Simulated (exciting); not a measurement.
# Nb2O5: the Nb L₃ edge from the Bethe–Salpeter equation, part 2 of 2

Wanted: the near-edge spectrum and the bound core excitons at the Nb L₃ edge of Nb2O5.

exciting sodium; X-ray absorption, core-level Bethe-Salpeter equation, exchange and statically screened direct term, Tamm-Dancoff, all-electron LAPW+lo LDA.

So far. Step 6 (Exchange alone): Maxima (height): 2.4 eV (0.65), 5.2 eV (0.46) and 22.0 eV (0.11). The spectrum is that of the independent-particle run within 1 %. Step 7 (A changed run): Wall time by task: writepmatxs 6 s, scrcoulint 63 s, exccoulint 33 s, bse 0.94 s.

**8. Ground state with other settings**

Level of this step: all-electron LAPW+lo DFT, LDA, ZORA valence, Dirac core, self-consistent field (exciting).

In this try the input is made faulty on purpose, to show what that does.

Input file input.xml:

```
<input>
  <title>Nb2O5</title>
  <structure speciespath="." autormt="false" epslat="1.0e-5">
    <crystal>
      <basevect>12.2902925614 -3.6460605360 0.0000000000</basevect>
      <basevect>12.2902925614 3.6460605360 0.0000000000</basevect>
      <basevect>-0.1111951142 0.0000000000 7.5932726273</basevect>
    </crystal>
    <species speciesfile="Nb.xml" rmt="1.911">
      <atom coord="0.1465210200 0.1465210200 0.0680607200"/>
      <atom coord="0.8534789800 0.8534789800 0.9319392800"/>
    </species>
    <species speciesfile="O.xml" rmt="1.386">
      <atom coord="0.3148983800 0.3148983800 0.9945679700"/>
      <atom coord="0.6851016200 0.6851016200 0.0054320300"/>
      <atom coord="0.0000000000 0.0000000000 0.0000000000"/>
      <atom coord="0.1490380000 0.1490380000 0.5156265500"/>
      <atom coord="0.8509620000 0.8509620000 0.4843734500"/>
    </species>
  </structure>
  <groundstate do="fromscratch" xctype="LDA_PW" ngridk="4 4 3" rgkmax="4.5" gmaxvr="14" nempty="8" swidth="0.001" maxscl="100" epsengy="1e-5"/>
</input>
```

Input file SPECIES.xml, added lines:

```
<lo l="L">  <!-- L = 0, 1, 2 -->
  <wf matchingOrder="0" trialEnergy="0.1500" searchE="false"/>
  <wf matchingOrder="1" trialEnergy="0.1500" searchE="false"/>
  <wf matchingOrder="0" trialEnergy="0.9000" searchE="false"/>
</lo>
```

Launch:

```sh
OMP_NUM_THREADS=1 mpirun -n 4 exciting
```

Numbers of over 12 decimals in the logs are rounded to 6 here.

Log:

```text
EXCITING SODIUM started
********************************************************************************
* Ground-state run starting from atomic densities                              *
********************************************************************************
+ Starting initialization                                                      +
[... lattice and species ...]
 Spin treatment                             :    spin-unpolarised
 Number of Bravais lattice symmetries       :       4
[...]
valence-band maximum at   10      0.5000  0.0000  0.3333
     conduction-band minimum at    7      0.5000  0.5000  0.0000
+ Self-consistent loop stopped                                                 +
 STATE.OUT is written
********************************************************************************
* Groundstate module stopped                                                   *
********************************************************************************
 Total time spent (seconds)                 :        81.08
| EXCITING SODIUM stopped                                                      =
[key lines of the parts left out:]
Total energy                               :     -8006.77194230
Fermi energy                               :         0.15482420
```

Elapsed: 82 s, on 4 MPI ranks of Arm Neoverse V2, shared host.

Against the second ground state the total energy moves by 1876 meV an atom and the gap by 0.03 eV.

**9. A changed run**

Changes to input.xml since step 8:

```diff
@@ -20,3 +20,19 @@
   </structure>
-  <groundstate do="fromscratch" xctype="LDA_PW" ngridk="4 4 3" rgkmax="4.5" gmaxvr="14" nempty="8" swidth="0.001" maxscl="100" epsengy="1e-5"/>
+  <groundstate do="skip" xctype="LDA_PW" ngridk="4 4 3" rgkmax="4.5" gmaxvr="14" nempty="8" swidth="0.001" maxscl="100" epsengy="1e-5"/>
+  <xs xstype="BSE" ngridk="3 3 3" ngridq="3 3 3" vkloff="0.097 0.273 0.493" rgkmax="4.5" nempty="49" gqmax="3" lmaxapwwf="5" lmaxemat="3" broad="0.03050" tevout="true">
+    <energywindow intv="84.648 86.265" points="439"/>
+    <screening screentype="full" nempty="75"/>
+    <BSE xas="true" xasspecies="1" xasatom="1" xasedge="L3" bsetype="singlet" nstlxas="1 45"/>
+    <qpointset>
+      <qpoint>0 0 0</qpoint>
+    </qpointset>
+    <plan>
+      <doonly task="xsgeneigvec"/>
+      <doonly task="writepmatxs"/>
+      <doonly task="scrgeneigvec"/>
+      <doonly task="scrwritepmat"/>
+      <doonly task="screen"/>
+      <doonly task="scrcoulint"/>
+    </plan>
+  </xs>
 </input>
```

Input file input.xml for the exchange start (cutoff and plan only):

```
  gqmax="2"
  <plan>
    <doonly task="exccoulint"/>
  </plan>
```

Input file input.xml for the last start (plan only):

```
  <plan>
    <doonly task="bse"/>
  </plan>
```

Launch:

```sh
OMP_NUM_THREADS=1 mpirun -n 4 exciting
OMP_NUM_THREADS=1 mpirun -n 4 exciting
OMP_NUM_THREADS=4 exciting
```

Log:

```text
| EXCITING SODIUM started for task xsgeneigvec ( 301)                          =
One-shot GS runs for BSE calculations
One-shot GS runs for k+qmt/2 grids
Info(xsgeneigvec): Generating eigenvectors for Q-point      1
Info(xsgeneigvec): Generation of eigenvectors finished
| EXCITING SODIUM started for task writepmatxs ( 320)                          =
Info(writepmatxs): Momentum matrix elements finished
| EXCITING SODIUM started for task scrgeneigvec ( 401)                         =
One-shot GS runs for BSE calculations
One-shot GS runs for k+qmt/2 grids
[...]
Info(setup_bse_block): Setting up RR part of hamiltonian
Info(setup_bse_block): Singlet spin state
Info(bse): Diagonalizing RR Hamiltonian (TDA)
Info(bse): Invoking Lapack routine ZHEEVR
      4860 eigen solutions found in the interval:
         i1=       1 i2=    4860
Info(bse): Writing excition energies and oscillator strengths to text file.
Info(makespectrum_dist): Making spectrum using formula for coupling with time reversed AR basis.
Info(makespectrum_dist): Using formalism for vanishing momentum transfer.
Info(writederived): Writing quantities derived from the macroscopic dielectric function.
Info(bselauncher): Spectrum finished for iqmt=  1
Info(bselauncher): All done for BSE type singlet
```

The job ended after 15 min (4 MPI ranks).

Wall time by task: xsgeneigvec 6.3 s, writepmatxs 6.8 s, scrgeneigvec 5.3 s, scrwritepmat 4.4 s, screen 3 min, scrcoulint 3.4 min, exccoulint 7.2 min, bse 46 s.

The input has a fault: the basis cutoff rgkmax is far too low. Against the singlet run the r.m.s. difference is 21 %. Moving the earlier curve by +0.4 eV leaves 2 %. The highest maximum lies at -1.8 eV (0.99), against -2.3 eV (1.00). The first bright state moves from -2.70 to -2.28 eV. The lowest bare transition of this run lies at 0.89 eV, against 0.46. A small basis shifts bands and core levels against each other.

| E (eV) | first run | this run |
| --- | --- | --- |
| -8.0 | 0.03 | 0.03 |
| -7.0 | 0.04 | 0.04 |
| -6.0 | 0.06 | 0.05 |
| -5.0 | 0.11 | 0.09 |
| -4.0 | 0.24 | 0.16 |
| -3.0 | 0.67 | 0.42 |
| -2.0 | 0.96 | 0.95 |
| -1.0 | 0.59 | 0.68 |
| 0.0 | 0.57 | 0.60 |
| 1.0 | 0.51 | 0.54 |
| 2.0 | 0.32 | 0.40 |
| 3.0 | 0.16 | 0.21 |
| 4.0 | 0.11 | 0.13 |
| 5.0 | 0.08 | 0.09 |
| 6.0 | 0.06 | 0.07 |
| 7.0 | 0.06 | 0.06 |
| 8.0 | 0.05 | 0.05 |
| 9.0 | 0.06 | 0.05 |
| 10.0 | 0.06 | 0.06 |
| 11.0 | 0.06 | 0.06 |
| 12.0 | 0.07 | 0.06 |
| 13.0 | 0.08 | 0.07 |
| 14.0 | 0.08 | 0.08 |
| 15.0 | 0.08 | 0.08 |
| 16.0 | 0.08 | 0.08 |
| 17.0 | 0.08 | 0.08 |
| 18.0 | 0.08 | 0.08 |
| 19.0 | 0.07 | 0.07 |
| 20.0 | 0.07 | 0.07 |
| 21.0 | 0.07 | 0.07 |
| 22.0 | 0.06 | 0.07 |
| 23.0 | 0.05 | 0.06 |
| 24.0 | 0.05 | 0.05 |

**10. From independent particles to the full kernel**

| level | curve passes 0.15 (eV) | highest maximum (eV) | its height |
| --- | --- | --- | --- |
| IP | -0.5 | 2.4 | 0.65 |
| RPA | -0.5 | 2.4 | 0.65 |
| singlet | -4.5 | -2.3 | 1.00 |

| E (eV) | IP | RPA | singlet |
| --- | --- | --- | --- |
| -8.0 | 0.01 | 0.01 | 0.03 |
| -7.0 | 0.01 | 0.01 | 0.04 |
| -6.0 | 0.02 | 0.02 | 0.06 |
| -5.0 | 0.02 | 0.02 | 0.11 |
| -4.0 | 0.03 | 0.03 | 0.24 |
| -3.0 | 0.04 | 0.04 | 0.67 |
| -2.0 | 0.06 | 0.06 | 0.96 |
| -1.0 | 0.10 | 0.10 | 0.59 |
| 0.0 | 0.24 | 0.24 | 0.57 |
| 1.0 | 0.49 | 0.49 | 0.51 |
| 2.0 | 0.63 | 0.63 | 0.32 |
| 3.0 | 0.62 | 0.62 | 0.16 |
| 4.0 | 0.48 | 0.48 | 0.11 |
| 5.0 | 0.45 | 0.45 | 0.08 |
| 6.0 | 0.39 | 0.39 | 0.06 |
| 7.0 | 0.23 | 0.23 | 0.06 |
| 8.0 | 0.17 | 0.17 | 0.05 |
| 9.0 | 0.12 | 0.12 | 0.06 |
| 10.0 | 0.11 | 0.11 | 0.06 |
| 11.0 | 0.09 | 0.09 | 0.06 |
| 12.0 | 0.08 | 0.08 | 0.07 |
| 13.0 | 0.09 | 0.09 | 0.08 |
| 14.0 | 0.10 | 0.10 | 0.08 |
| 15.0 | 0.10 | 0.10 | 0.08 |
| 16.0 | 0.10 | 0.10 | 0.08 |
| 17.0 | 0.10 | 0.10 | 0.08 |
| 18.0 | 0.11 | 0.11 | 0.08 |
| 19.0 | 0.11 | 0.11 | 0.07 |
| 20.0 | 0.10 | 0.10 | 0.07 |
| 21.0 | 0.11 | 0.11 | 0.07 |
| 22.0 | 0.11 | 0.11 | 0.06 |
| 23.0 | 0.10 | 0.10 | 0.05 |
| 24.0 | 0.09 | 0.09 | 0.05 |

**11. What came out**

```json
{"absorber and edge": "Nb L₃, atom 1", "surroundings": "1 O at 1.80 Å, 1 O at 1.92 Å, 2 O at 2.01 Å and 2 O at 2.21 Å (distorted octahedral, site symmetry m)", "first bright state": "-2.70 eV from the Kohn–Sham onset, on this mesh", "highest maximum": "-2.3 eV", "cost of the BSE run": "22 min on 4 MPI ranks of Arm Neoverse V2, shared host; the last task ran on as many threads"}
```

Is a core exciton bound? Yes on this mesh: the first bright state (over 5 % of the brightest) lies at -2.70 eV from the Kohn–Sham onset and at -3.17 eV from the lowest bare transition of its own mesh. Exchange alone changes the independent-particle spectrum by 0.1 % r.m.s. Binding energies aren't converged on 27 k points, and fine structure above the first lines is partly noise of the mesh. Exchange and the short-range direct term aren't converged in the kernel cutoff. The zero comes from the unshifted 4×4×3 ground-state mesh; it is exact only where the band minimum lies on that mesh. The conduction states carry no spin here, so the exchange coupling to the spinor core hole is only partly held. This core level is treated alone, with no coupling to its spin–orbit partner. The Kohn–Sham onset, 2315 eV, is no photon energy (tabulated edge of the element: 2371 eV): the scale needs a rigid shift. Bands and screening come from semilocal DFT, whose small gap overscreens. Vibrations and energy-dependent lifetimes are left out. The structure is a Materials Project entry, computed there, and may be a hypothetical form.

[Banner, clock and machine lines of the logs are left out without a mark of their own.]

[Logs are printed without paths, hosts, clocks, repeated set-up lines and the standing remarks that a program may print on its own settings, such as how far it seeks lower states.]

[Hosts, paths, dates, database ids (printed as entryN), source tags and the programs' standing remarks are cut or masked in the printed files.]
